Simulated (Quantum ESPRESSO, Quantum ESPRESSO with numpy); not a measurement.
# MgTe: hole mobility, acoustic against temperature, fitted and tested on a withheld row

System: MgTe, 2 Mg and 2 Te in the cell, space group P6_3mc. Cell as run: a = 4.520, b = 4.520, c = 7.330 Å, angles 90.0, 90.0, 120.0°, 4 atoms. From the study “MgTe: polar coupling, polarons and model mobilities”.

Method: DFT PBEsol, scalar-relativistic, plane waves, PseudoDojo norm-conserving pseudopotentials (Quantum ESPRESSO 7.5). Settings shared by all rows: cutoff 84 Ry, fixed occupations. The continuum model cannot tell whether a carrier traps itself on a few atoms, as holes do in many halides and oxides. Two models stand side by side: the polaron model dresses the carrier and counts polar modes alone, while the relaxation-time model keeps the bare mass and adds acoustic and impurity scattering, so their mobilities need not agree. Hellwarth's formula also reads low where kT is well under the phonon energy, by about 3kT/2ħω. These are closed-form models on parabolic, isotropic bands, good for trends.

Models at n = N_ionised = 1e16 cm^-3; no intervalley or optical deformation scattering.

Results; the value marked ? is withheld:

```csv
temperature (K),"hole mobility, acoustic (cm²/Vs)"
100,11400
150,6220
200,4040
300,2200
400,?
500,1020
700,617
```

What hole mobility, acoustic should the row at temperature = 400 K hold? Fit a suitable law to the other rows.

**Law.** Phonon-limited mobilities often follow a power of the temperature over a limited range, a straight line of ln μ against ln T. Only rows from 200 K up are used. In symbols, ln μ = c0 + c1 ln T, with hole mobility, acoustic in cm²/Vs.

**Fit.** Least squares on 4 rows: the means are 5.94195 for ln T and 7.33817 for ln μ; the sums about the means are Sxx = 0.916402 and Sxy = -1.37518. So c1 = Sxy/Sxx = -1.5006 and c0 = 7.33817 − c1 × 5.94195 = 16.255.

```csv
temperature (K),ln T,ln μ,computed,fit,computed − fit
200,5.2983,8.3040,4040,4041.5,-1.5
300,5.7038,7.6962,2200,2199.3,0.7
500,6.2146,6.9276,1020,1021.9,-1.9
700,6.5511,6.4249,617,616.7,0.3
```

The exponent is c1 = -1.5, so μ goes as T^-1.5 over this range. This recovers the T^(−3/2) law that the deformation-potential formula has built in.

**Prediction.** At temperature = 400 K, ln T = 5.9915, the fit gives ln μ = 7.2642, so the law predicts 1428.2 cm²/Vs. The computed value is 1430 cm²/Vs, 1.8 above the prediction (0.1 % of it). The row lies between fitted rows, so this is an interpolation.

Wall times in the study that this comes from, which may hold more runs than are used here (PBEsol, MgTe, 4 atoms, cutoff 84 Ry), on shared hosts:

| program | run | k-mesh | dense mesh | hardware | runs | wall time |
| --- | --- | --- | --- | --- | --- | --- |
| Quantum ESPRESSO's pw.x | SCF | 6×6×4 | – | 4 MPI ranks of Arm Neoverse V2 | 1 | 27 s |
| Quantum ESPRESSO's pw.x | SCF | 9×9×4 | – | 4 MPI ranks of Arm Neoverse V2 | 1 | 60 s |
| Quantum ESPRESSO's pw.x | states at fixed density | 18×18×8 | 18×18×8 | 4 MPI ranks of Arm Neoverse V2 | 1 | 2.6 min |
| Quantum ESPRESSO's pw.x | bands at fixed density | – | – | 4 MPI ranks of Arm Neoverse V2 | 9 | 6.1 s to 3 min each |
| Quantum ESPRESSO's pw.x | relaxation of atoms | 6×6×4 | – | 4 MPI ranks of Arm Neoverse V2 | 6 | 2.5 to 5.6 min each |
| Quantum ESPRESSO's ph.x | phonons by linear response | 9×9×4 | – | 4 MPI ranks of Arm Neoverse V2 | 1 | 38 min |
| Quantum ESPRESSO's dynmat.x | zone-centre modes, IR and Raman | 9×9×4 | – | 1 thread of Arm Neoverse V2 | 3 | 0.47 s each |

Each time is that of one step. Some steps read the files of earlier runs, which need not all be listed here.

[Launcher and loader lines and one remark on files are left out of these logs.]

[Logs are printed without paths, hosts, clocks, repeated set-up lines and the standing remarks that a program may print on its own settings, such as how far it seeks lower states.]

[Hosts, paths, dates, database ids (printed as entryN), source tags and the programs' standing remarks are cut or masked in the printed files.]
